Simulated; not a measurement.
## KCo2Se2: which magnetic order is lowest: cost of one run

PBE with U = 3.5 eV on Co d; plane-wave spin-polarised DFT, collinear, PAW, self-consistent single point; PAW set soft_1. The cell holds 10 atoms.

The shells start from the occupation matrices of the lowest run so far, in the hope that the orders share one orbital state.

The cell is doubled to 10 atoms to hold this order.

The input, input.yaml:

```yaml
crystal:
  lattice:
    - [-1.948806, 1.948806, 6.67027]
    - [3.897612, -3.897612, 13.34054]
    - [1.948806, 1.948806, -6.67027]
  atoms:
    - { symbol: K, position: [0.0, 0.0, 0.0] }
    - { symbol: K, position: [0.0, 0.5, 0.0] }
    - { symbol: Co, position: [0.25, 0.375, 0.5], spin: 3.0 }
    - { symbol: Co, position: [0.25, 0.875, 0.5], spin: -3.0 }
    - { symbol: Co, position: [0.75, 0.125, 0.5], spin: 3.0 }
    - { symbol: Co, position: [0.75, 0.625, 0.5], spin: -3.0 }
    - { symbol: Se, position: [0.349074, 0.174537, 0.0] }
    - { symbol: Se, position: [0.349074, 0.674537, 0.0] }
    - { symbol: Se, position: [0.650926, 0.325463, 0.0] }
    - { symbol: Se, position: [0.650926, 0.825463, 0.0] }
magnetization:
  spin_polarized: true
kpoints:
  mp_grid: { grid: [8, 4, 8] }
hamiltonian:
  xc: pbe
  hubbard:
    occupation_matrices:
      a1_more:
        matrix:
          - [0.9786, 0.0, 0.0, -0.0043, 0.0021]
          - [0.0, 0.9499, -0.0018, 0.0, 0.0]
          - [0.0, -0.0018, 0.9759, 0.0, 0.0]
          - [-0.0043, 0.0, 0.0, 0.9765, 0.0056]
          - [0.0021, 0.0, 0.0, 0.0056, 0.9729]
      a1_less:
        matrix:
          - [0.8709, 0.0, 0.0, 0.2373, 0.0863]
          - [0.0, 0.7413, 0.1103, 0.0, 0.0]
          - [0.0, 0.1103, 0.162, 0.0, 0.0]
          - [0.2373, 0.0, 0.0, 0.328, -0.2529]
          - [0.0863, 0.0, 0.0, -0.2529, 0.8548]
      a2_more:
        matrix:
          - [0.9786, 0.0, 0.0, -0.0043, 0.0021]
          - [0.0, 0.9499, -0.0018, 0.0, 0.0]
          - [0.0, -0.0018, 0.9759, 0.0, 0.0]
          - [-0.0043, 0.0, 0.0, 0.9765, 0.0056]
          - [0.0021, 0.0, 0.0, 0.0056, 0.9729]
      a2_less:
        matrix:
          - [0.8709, 0.0, 0.0, 0.2373, 0.0863]
          - [0.0, 0.7413, 0.1103, 0.0, 0.0]
          - [0.0, 0.1103, 0.162, 0.0, 0.0]
          - [0.2373, 0.0, 0.0, 0.328, -0.2529]
          - [0.0863, 0.0, 0.0, -0.2529, 0.8548]
    sites:
      - { site: 2, l: d, u_eff: 3.5, starting_ns: [{ spin: up, occupation_matrix: a1_more }, { spin: down, occupation_matrix: a1_less }] }
      - { site: 3, l: d, u_eff: 3.5, starting_ns: [{ spin: up, occupation_matrix: a1_less }, { spin: down, occupation_matrix: a1_more }] }
      - { site: 4, l: d, u_eff: 3.5, starting_ns: [{ spin: up, occupation_matrix: a2_more }, { spin: down, occupation_matrix: a2_less }] }
      - { site: 5, l: d, u_eff: 3.5, starting_ns: [{ spin: up, occupation_matrix: a2_less }, { spin: down, occupation_matrix: a2_more }] }
    projectors: ortho-atomic
  pseudopotentials: { kind: paw, paw: { folder: soft_1 } }
scf:
  occupations: { method: fermi_dirac, width: 0.05 }
  lower_state_search: "off"
checkpoint:
  write: ground.run
  compress: false
  write_wavefunctions: false
  write_every: 100000
```

Started as:

```bash
dft run input.yaml --threads 4 --pin off --max-ram 8192MiB --backend cpu --events-out ev --progress --plain --runs-dir out
```

The cutoff in use is 420 eV. For reference, a run of the same kind (10 atoms, 78 k-points, 98 bands, 3,909 plane waves and two spins; 31 SCF cycles) took 69 s and 2.4 GiB on the same hardware.

Q: Estimate wall time and peak memory on 4 threads of Arm Neoverse V2, shared host.

A cutoff of 420 eV is a sphere of radius 10.5 Å⁻¹, so a cell of 203 Å³ holds about V·G³/6π² = 3,961 plane waves. Symmetry cuts the 8×4×8 mesh from 256 to 132 points. The run has 132 k-points, 98 bands, 3,949 plane waves and two spins. Taking the work of a cycle as k-points × spins × bands × plane waves, that is 1.7 times the reference, or 2 min at the reference's 31 cycles. The run needed 38 SCF cycles, which makes it about 2.4 min. One copy of the wavefunctions takes 1.5 GiB at 16 bytes a coefficient, against 0.89 GiB in the reference; grids, projectors and work arrays come on top. Measured: about 2.2 min, with a peak of 3.5 GiB. The estimate holds within 25 %.

[Logs and program files are shortened in this print: banners, set-up blocks, solver, clock and traceback lines can be left out without a mark of their own.]

[Logs are printed without paths, hosts, clocks, repeated set-up lines and the standing remarks that a program may print on its own settings, such as how far it seeks lower states.]

[Hosts, paths, dates, database ids (printed as entryN), source tags and the programs' standing remarks are cut or masked in the printed files.]

[Where a cell is said to come from a database of computed structures, the database is the Materials Project.]
